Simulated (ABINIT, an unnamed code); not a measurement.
# A GW run on MgTe (F-43m) in ABINIT, with inputs changed

Aim: change inputs of a GW run on MgTe (F-43m) and see what moves.

Calculated with ABINIT 10.8.3; LDA and many-body steps on it, plane waves.

## Step 1: The starting structure

It takes space group F-43m (No. 216, cubic). Conventional cell: a = 6.464 Å, b = 6.464 Å, c = 6.464 Å, α = 90.00°, β = 90.00°, γ = 90.00°. Nearest to Mg lie 4 Te at 2.80 Å. Nearest to Te lie 4 Mg at 2.80 Å. Farther neighbours and most contacts between anions are not listed.

The cell and positions are those that the Materials Project relaxed with its own functionals (PBE, PBE+U or r2SCAN), kept fixed. Spin-orbit coupling is left out unless a step names it.

## Step 2: Screening, 4×4×4 mesh, 57 bands, screening to 114.3 eV

This step: ABINIT 10.8.3; RPA screening on LDA, plane waves, norm-conserving pseudopotentials.

The RPA dielectric matrix is built and inverted for each q.

Input file run.abi:

```
acell 3*1.0 Angstrom
rprim 
  0.000000000000 3.231998823900 3.231998823900
  3.231998823900 0.000000000000 3.231998823900
  3.231998823900 3.231998823900 0.000000000000
ntypat 2
znucl 12 52
natom 2
typat 1 2
xred 
  0.000000000000 0.000000000000 0.000000000000
  0.750000000000 0.750000000000 0.750000000000
pp_dirpath "pseudos"
pseudos "Mg.upf, Te.upf"
ecut 38
ngkpt 4 4 4
nshiftk 1
shiftk 0 0 0
kptopt 1
chksymbreak 0
istwfk *1
occopt 1
irdwfk 1
optdriver 3
nband 57
ecuteps 4.2
inclvkb 2
awtr 1
symchi 1
indata_prefix "in"
outdata_prefix "out"
tmpdata_prefix "tmp"
```

Command:

```console
OMP_NUM_THREADS=1 mpirun -n 4 abinit run.abi > log
```

The program printed:

```text
.Version 10.8.3 of ABINIT. v10.8.2 released Aug 2026.

 Symmetries : space group F-4 3 m (#216); Bravais cF (face-center cubic)
[... echo of the input left out ...]
== DATASET  1 ==================================================================
-   mpi_nproc: 4, omp_nthreads: 1 (-1 if OMP is not activated)

--- !DatasetInfo
iteration_state: {dtset: 1, }
dimensions: {natom: 2, nkpt: 8, mband: 57, nsppol: 1, nspinor: 1, nspden: 1, mpw: 5120, }
cutoff_energies: {ecut:  38.0, pawecutdg:  -1.0, }
electrons: {nelect:   2.60000000E+01, charge:   0.00000000E+00, occopt:   1.00000000E+00, tsmear:   1.00000000E-02, }

 SCREENING: Calculation of the susceptibility and dielectric matrices

 Based on a program developped by R.W. Godby, V. Olevano, G. Onida, and L. Reining.
 Incorporated in ABINIT by V. Olevano, G.-M. Rignanese, and M. Torrent.
.Using double precision arithmetic ; gwpc =  8

[... cell and pseudopotentials left out ...]
--------------------------------------------------------------------------------

 ==== K-mesh for the wavefunctions ====
 Number of points in the irreducible wedge :     8
[... list of points left out ...]
 Together with 24 symmetry operations and time-reversal symmetry
 yields    64 points in the full Brillouin Zone.

 ==== Q-mesh for the screening function ====
 Number of points in the irreducible wedge :     8
[... list of points left out ...]
 Together with 24 symmetry operations and time-reversal symmetry
 yields    64 points in the full Brillouin Zone.

 setmesh: FFT mesh size selected  =    32x   32x   32
          total number of points  =        32768

 vcoul_init : cutoff-mode = AUXILIARY_FUNCTION
 q-points for optical limit:   1
     1)      0.000010    0.000020    0.000030

- screening: taking advantage of time-reversal symmetry
- Maximum band index for partially occupied states nbvw = 13
- Remaining bands to be divided among processors   nbcw = 44
- Number of bands treated by each node ~11

 Number of electrons calculated from density =   26.0000; Expected =   26.0000
 average of density, n =  0.057060
 r_s =    1.6114
 omega_plasma =   23.0421 [eV]

 calculating chi0 at frequencies [eV] :
  1    0.000000E+00    0.000000E+00
  2    0.000000E+00    2.304211E+01

--------------------------------------------------------------------------------
  q-point number  1        q = ( 0.000000, 0.000000, 0.000000) [r.l.u.]
--------------------------------------------------------------------------------
[... chi0 elements left out ...]
 For q-point:  0.000010 0.000020 0.000030
  dielectric constant =   6.7025
  dielectric constant without local fields =   7.8435

  Average fulfillment of the sum rule on Im[epsilon] for q-point    1 :     41.02  [%]
[... wings left out ...]
  q-point number  2        q = ( 0.250000, 0.000000, 0.000000) [r.l.u.]
--------------------------------------------------------------------------------
[... chi0 elements left out ...]
  Average fulfillment of the sum rule on Im[epsilon] for q-point    2 :     52.79  [%]

 [... 6 further q-points ...]
```

Run time: 12 s. Hardware: 4 MPI ranks of Arm Neoverse V2, shared host; peak memory 0.81 GiB.

Numbers from this step:

- ε∞ with local fields, on this mesh, along the program's q direction: 6.702
- the same without local fields: 7.843
- plasma frequency: 23.04 eV
- plane waves in the screening matrix: 169

Local fields lower ε∞ by 15 %.

## Step 3: Base

The self-energy is evaluated for the states that the input lists, and the levels follow from it, in one-shot runs by the linearised quasiparticle equation.

This step: G0W0 on LDA, plane waves, norm-conserving pseudopotentials.

Changes to run.abi since step 2:

```diff
@@ -23,8 +23,15 @@
 irdwfk 1
-optdriver 3
+optdriver 4
 nband 57
+gwcalctyp 0
+ecutsigx 38
+symsigma 1
+nkptgw 1
+kptgw 
+  0.0000000000 0.0000000000 0.0000000000
+bdgw 
+  11 17
 ecuteps 4.2
-inclvkb 2
-awtr 1
-symchi 1
+irdscr 1
+ppmodel 1
 indata_prefix "in"
```

The program printed:

```text
.Version 10.8.3 of ABINIT. v10.8.2 released Aug 2026.

 Symmetries : space group F-4 3 m (#216); Bravais cF (face-center cubic)
[... echo of the input left out ...]
== DATASET  1 ==================================================================
-   mpi_nproc: 4, omp_nthreads: 1 (-1 if OMP is not activated)

--- !DatasetInfo
iteration_state: {dtset: 1, }
dimensions: {natom: 2, nkpt: 8, mband: 57, nsppol: 1, nspinor: 1, nspden: 1, mpw: 5120, }
cutoff_energies: {ecut:  38.0, pawecutdg:  -1.0, }
electrons: {nelect:   2.60000000E+01, charge:   0.00000000E+00, occopt:   1.00000000E+00, tsmear:   1.00000000E-02, }

 SIGMA: Calculation of the GW corrections

 Based on a program developped by R.W. Godby, V. Olevano, G. Onida, and L. Reining.
 Incorporated in ABINIT by V. Olevano, G.-M. Rignanese, and M. Torrent.
.Using double precision arithmetic ; gwpc =  8

[... cell and pseudopotentials left out ...]
--------------------------------------------------------------------------------

 ==== K-mesh for the wavefunctions ====
 Number of points in the irreducible wedge :     8
[... list of points left out ...]
 Together with 24 symmetry operations and time-reversal symmetry
 yields    64 points in the full Brillouin Zone.

 ==== Q-mesh for screening function ====
 Number of points in the irreducible wedge :     8
[... list of points left out ...]
 Together with 24 symmetry operations and time-reversal symmetry
 yields    64 points in the full Brillouin Zone.

 vcoul_init : cutoff-mode = AUXILIARY_FUNCTION
 q-points for optical limit:   1
     1)      0.000010    0.000020    0.000030
 setmesh: FFT mesh size selected  =    48x   48x   48
          total number of points  =       110592

 Number of electrons calculated from density =   26.0000; Expected =   26.0000
 average of density, n =  0.057060
 r_s =    1.6114
 omega_plasma =   23.0421 [eV]

 === KS Band Gaps ===
  >>>> For spin  1
   Minimum direct gap =   2.1769 [eV], located at k-point      :   0.0000  0.0000  0.0000
   Fundamental gap    =   2.1769 [eV], Top of valence bands at :   0.0000  0.0000  0.0000
                                       Bottom of conduction at :   0.0000  0.0000  0.0000
 SIGMA fundamental parameters:
 PLASMON POLE MODEL  1
 number of plane-waves for SigmaX                 5029
 number of plane-waves for SigmaC and W            169
 number of plane-waves for wavefunctions          5029
 number of bands                                    57
 number of independent spin polarizations            1
 number of spinorial components                      1
 number of k-points in IBZ                           8
 number of q-points in IBZ                           8
 number of symmetry operations                      24
 number of k-points in BZ                           64
 number of q-points in BZ                           64
 number of frequencies for dSigma/dE                 9
 frequency step for dSigma/dE [eV]                0.25
 number of omega for Sigma on real axis              0
 max omega for Sigma on real axis  [eV]           0.00
 zcut for avoiding poles [eV]                     0.10

 EPSILON^-1 parameters (SCR file):
 dimension of the eps^-1 matrix on file            169
 dimension of the eps^-1 matrix used               169
 number of plane-waves for wavefunctions          5029
 number of bands                                    57
 number of q-points in IBZ                           8
 number of frequencies                               2
 number of real frequencies                          1
 number of imag frequencies                          1

 matrix elements of self-energy operator (all in [eV])

 Perturbative Calculation

--- !SelfEnergy_ee
iteration_state: {dtset: 1, }
kpoint     : [   0.000,    0.000,    0.000, ]
spin       : 1
KS_gap     :    2.177
QP_gap     :    3.742
Delta_QP_KS:    1.565
data: !SigmaeeData |
     Band     E0 <VxcDFT>   SigX SigC(E0)      Z dSigC/dE  Sig(E)    E-E0       E
       11   1.467 -12.024 -14.958   1.832   0.786  -0.272 -12.891  -0.866   0.601
       12   1.467 -12.024 -14.958   1.832   0.786  -0.272 -12.891  -0.866   0.601
       13   1.467 -12.024 -14.958   1.832   0.786  -0.272 -12.891  -0.866   0.601
       14   3.644  -9.878  -5.995  -3.019   0.808  -0.237  -9.180   0.699   4.343
       15   6.878  -9.214  -4.419  -3.624   0.796  -0.257  -8.283   0.931   7.809
       16   6.878  -9.214  -4.419  -3.624   0.796  -0.257  -8.283   0.931   7.809
       17   6.878  -9.214  -4.419  -3.624   0.796  -0.257  -8.283   0.931   7.809

== END DATASET(S) ==============================================================
================================================================================

 -outvars: echo values of variables after computation  --------
           etotal      0.0000000000E+00
            nband          57
             nkpt           8
          spgroup         216
 [... the other variables as echoed above ...]

 Calculation completed.
```

The job ended after 3.6 s (4 MPI ranks; peak memory 0.63 GiB).

Numbers from this step:

```
G0W0 gap on the points computed              : 3.742 eV
starting gap on the mesh                     : 2.177 eV
k of the valence top                         : 0, 0, 0
k of the conduction bottom                   : 0, 0, 0
Z at the valence top                         : 0.786
Z at the conduction bottom                   : 0.808
least direct G0W0 gap on the computed points : 3.742 eV
```

The gap on the mesh goes from 2.18 eV to 3.74 eV, a correction of +1.56 eV.

## Step 4: Smaller part of the screening matrix

Changes to run.abi since step 3:

```diff
@@ -33,3 +33,3 @@
   11 17
-ecuteps 4.2
+ecuteps 1.1
 irdscr 1
```

The program printed:

```text
.Version 10.8.3 of ABINIT. v10.8.2 released Aug 2026.

 Symmetries : space group F-4 3 m (#216); Bravais cF (face-center cubic)
[... echo of the input left out ...]
== DATASET  1 ==================================================================
-   mpi_nproc: 4, omp_nthreads: 1 (-1 if OMP is not activated)

--- !DatasetInfo
iteration_state: {dtset: 1, }
dimensions: {natom: 2, nkpt: 8, mband: 57, nsppol: 1, nspinor: 1, nspden: 1, mpw: 5120, }
cutoff_energies: {ecut:  38.0, pawecutdg:  -1.0, }
electrons: {nelect:   2.60000000E+01, charge:   0.00000000E+00, occopt:   1.00000000E+00, tsmear:   1.00000000E-02, }

 SIGMA: Calculation of the GW corrections

 Based on a program developped by R.W. Godby, V. Olevano, G. Onida, and L. Reining.
 Incorporated in ABINIT by V. Olevano, G.-M. Rignanese, and M. Torrent.
.Using double precision arithmetic ; gwpc =  8

[... cell and pseudopotentials left out ...]
--------------------------------------------------------------------------------

 ==== K-mesh for the wavefunctions ====
 Number of points in the irreducible wedge :     8
[... list of points left out ...]
 Together with 24 symmetry operations and time-reversal symmetry
 yields    64 points in the full Brillouin Zone.

 ==== Q-mesh for screening function ====
 Number of points in the irreducible wedge :     8
[... list of points left out ...]
 Together with 24 symmetry operations and time-reversal symmetry
 yields    64 points in the full Brillouin Zone.

 vcoul_init : cutoff-mode = AUXILIARY_FUNCTION
 q-points for optical limit:   1
     1)      0.000010    0.000020    0.000030
 setmesh: FFT mesh size selected  =    48x   48x   48
          total number of points  =       110592

 Number of electrons calculated from density =   26.0000; Expected =   26.0000
[...]
number of q-points in BZ                           64
 number of frequencies for dSigma/dE                 9
 frequency step for dSigma/dE [eV]                0.25
 number of omega for Sigma on real axis              0
 max omega for Sigma on real axis  [eV]           0.00
 zcut for avoiding poles [eV]                     0.10

 EPSILON^-1 parameters (SCR file):
 dimension of the eps^-1 matrix on file            169
 dimension of the eps^-1 matrix used                27
 number of plane-waves for wavefunctions          5029
 number of bands                                    57
 number of q-points in IBZ                           8
 number of frequencies                               2
 number of real frequencies                          1
 number of imag frequencies                          1

 matrix elements of self-energy operator (all in [eV])

 Perturbative Calculation

--- !SelfEnergy_ee
iteration_state: {dtset: 1, }
kpoint     : [   0.000,    0.000,    0.000, ]
spin       : 1
KS_gap     :    2.177
QP_gap     :    3.569
Delta_QP_KS:    1.392
data: !SigmaeeData |
     Band     E0 <VxcDFT>   SigX SigC(E0)      Z dSigC/dE  Sig(E)    E-E0       E
       11   1.467 -12.024 -14.958   1.989   0.798  -0.253 -12.778  -0.754   0.713
       12   1.467 -12.024 -14.958   1.989   0.798  -0.253 -12.778  -0.754   0.713
       13   1.467 -12.024 -14.958   1.989   0.798  -0.253 -12.778  -0.754   0.713
       14   3.644  -9.878  -5.995  -3.098   0.811  -0.232  -9.241   0.638   4.282
       15   6.878  -9.214  -4.419  -3.552   0.799  -0.252  -8.221   0.993   7.871
       16   6.878  -9.214  -4.419  -3.552   0.799  -0.252  -8.221   0.993   7.871
       17   6.878  -9.214  -4.419  -3.552   0.799  -0.252  -8.221   0.993   7.871

== END DATASET(S) ==============================================================
================================================================================

 -outvars: echo values of variables after computation  --------
           etotal      0.0000000000E+00
            nband          57
             nkpt           8
          spgroup         216
 [... the other variables as echoed above ...]

 Calculation completed.
```

The job ended after 2.7 s (4 MPI ranks; peak memory 0.21 GiB).

Numbers from this step:

```yaml
g0w0_gap_on_the_points_computed: 3.569 eV
starting_gap_on_the_mesh: 2.177 eV
k_of_the_valence_top: 0, 0, 0
k_of_the_conduction_bottom: 0, 0, 0
z_at_the_valence_top: 0.798
z_at_the_conduction_bottom: 0.811
least_direct_g0w0_gap_on_the_computed_points: 3.569 eV
```

## Step 5: Screening cutoff above the file's

Changes to run.abi since step 4:

```diff
@@ -33,3 +33,3 @@
   11 17
-ecuteps 1.1
+ecuteps 16.8
 irdscr 1
```

The program printed:

```text
.Version 10.8.3 of ABINIT. v10.8.2 released Aug 2026.

 Symmetries : space group F-4 3 m (#216); Bravais cF (face-center cubic)
[... echo of the input left out ...]
== DATASET  1 ==================================================================
-   mpi_nproc: 4, omp_nthreads: 1 (-1 if OMP is not activated)

--- !DatasetInfo
iteration_state: {dtset: 1, }
dimensions: {natom: 2, nkpt: 8, mband: 57, nsppol: 1, nspinor: 1, nspden: 1, mpw: 5120, }
cutoff_energies: {ecut:  38.0, pawecutdg:  -1.0, }
electrons: {nelect:   2.60000000E+01, charge:   0.00000000E+00, occopt:   1.00000000E+00, tsmear:   1.00000000E-02, }

 SIGMA: Calculation of the GW corrections

 Based on a program developped by R.W. Godby, V. Olevano, G. Onida, and L. Reining.
 Incorporated in ABINIT by V. Olevano, G.-M. Rignanese, and M. Torrent.
.Using double precision arithmetic ; gwpc =  8

[... cell and pseudopotentials left out ...]
--------------------------------------------------------------------------------

 ==== K-mesh for the wavefunctions ====
 Number of points in the irreducible wedge :     8
[... list of points left out ...]
 Together with 24 symmetry operations and time-reversal symmetry
 yields    64 points in the full Brillouin Zone.

 ==== Q-mesh for screening function ====
 Number of points in the irreducible wedge :     8
[... list of points left out ...]
 Together with 24 symmetry operations and time-reversal symmetry
 yields    64 points in the full Brillouin Zone.

 vcoul_init : cutoff-mode = AUXILIARY_FUNCTION
 q-points for optical limit:   1
     1)      0.000010    0.000020    0.000030
 setmesh: FFT mesh size selected  =    48x   48x   48
          total number of points  =       110592

 Number of electrons calculated from density =   26.0000; Expected =   26.0000
[...]
number of q-points in BZ                           64
 number of frequencies for dSigma/dE                 9
 frequency step for dSigma/dE [eV]                0.25
 number of omega for Sigma on real axis              0
 max omega for Sigma on real axis  [eV]           0.00
 zcut for avoiding poles [eV]                     0.10

 EPSILON^-1 parameters (SCR file):
 dimension of the eps^-1 matrix on file            169
 dimension of the eps^-1 matrix used               169
 number of plane-waves for wavefunctions          5029
 number of bands                                    57
 number of q-points in IBZ                           8
 number of frequencies                               2
 number of real frequencies                          1
 number of imag frequencies                          1

 matrix elements of self-energy operator (all in [eV])

 Perturbative Calculation

--- !SelfEnergy_ee
iteration_state: {dtset: 1, }
kpoint     : [   0.000,    0.000,    0.000, ]
spin       : 1
KS_gap     :    2.177
QP_gap     :    3.742
Delta_QP_KS:    1.565
data: !SigmaeeData |
     Band     E0 <VxcDFT>   SigX SigC(E0)      Z dSigC/dE  Sig(E)    E-E0       E
       11   1.467 -12.024 -14.958   1.832   0.786  -0.272 -12.891  -0.866   0.601
       12   1.467 -12.024 -14.958   1.832   0.786  -0.272 -12.891  -0.866   0.601
       13   1.467 -12.024 -14.958   1.832   0.786  -0.272 -12.891  -0.866   0.601
       14   3.644  -9.878  -5.995  -3.019   0.808  -0.237  -9.180   0.699   4.343
       15   6.878  -9.214  -4.419  -3.624   0.796  -0.257  -8.283   0.931   7.809
       16   6.878  -9.214  -4.419  -3.624   0.796  -0.257  -8.283   0.931   7.809
       17   6.878  -9.214  -4.419  -3.624   0.796  -0.257  -8.283   0.931   7.809

== END DATASET(S) ==============================================================
================================================================================

 -outvars: echo values of variables after computation  --------
           etotal      0.0000000000E+00
            nband          57
             nkpt           8
          spgroup         216
 [... the other variables as echoed above ...]

 Calculation completed.
```

Run time: 3.6 s. Hardware: 4 MPI ranks; peak memory 0.63 GiB.

The run ended normally, though the input holds a fault or crude settings.

The fault put into this input: screening cutoff above the file's. It printed a gap of 3.74 eV, the value of the sound run: the program fell back on what its files hold, so an unchanged gap is no proof of convergence.

## Step 6: The runs together

Times are wall times on 4 MPI ranks of Arm Neoverse V2, shared host, good to a factor of about two. A run's time includes the screening step that it read.

```tsv
run	mesh	bands	screening cutoff (eV)	DFT gap (eV)	gap on the mesh (eV)	direct (eV)	ε∞ used	time
base	4×4×4	57	114.3	2.177	3.742	3.742	6.70	16 s
smaller part of the screening matrix	4×4×4	57	29.9	2.177	3.569	3.569	6.70	15 s
```

## Step 7: Summary of results

* base: 3.742 eV
* smaller part of the screening matrix: 3.569 eV
* known limits: not at the basis limit; exchange with frozen shells missing; no spin-orbit coupling

What this shows: Smaller part of the screening matrix: −0.173 eV against base (keys changed: ecuteps). Bands and cutoff are finite, so the gap is not at the basis limit. The miss can reach some tenths of an eV and take either sign; the mesh is an error of its own. In the G0W0 runs levels were corrected at 1 k point alone, so a gap called «on the mesh» is the least over those, and an edge elsewhere would be missed. The norm-conserving file of at least one element keeps a d shell over frozen s and p shells of the same row. Exchange with those shells is missing from the self-energy, an error of 0.3 to 0.9 eV in cases checked, whose sign depends on which edge lies on those atoms. The many-body steps are scalar-relativistic: spin-orbit coupling is not in them.

[Paths, hosts, dates, memory and timing lines, banners, echoed tables and standing remarks are left out of the program output.]

[Logs are printed without paths, hosts, clocks, repeated set-up lines and the standing remarks that a program may print on its own settings, such as how far it seeks lower states.]

[Runs of the session that timed out or met a known fault of the program may be left out.]

[Hosts, paths, dates, database ids (printed as entryN), source tags and the programs' standing remarks are cut or masked in the printed files.]

[G0W0 gaps are taken among the corrected bands and points alone; a level outside them can change the order at an edge.]

[Where the unnamed code stands beside ABINIT at settings called matched, ABINIT's density can come from a denser mesh and the files from another edition; pairs whose starting gaps differed by over 0.03 eV were left out, so agreement reads better than it is.]
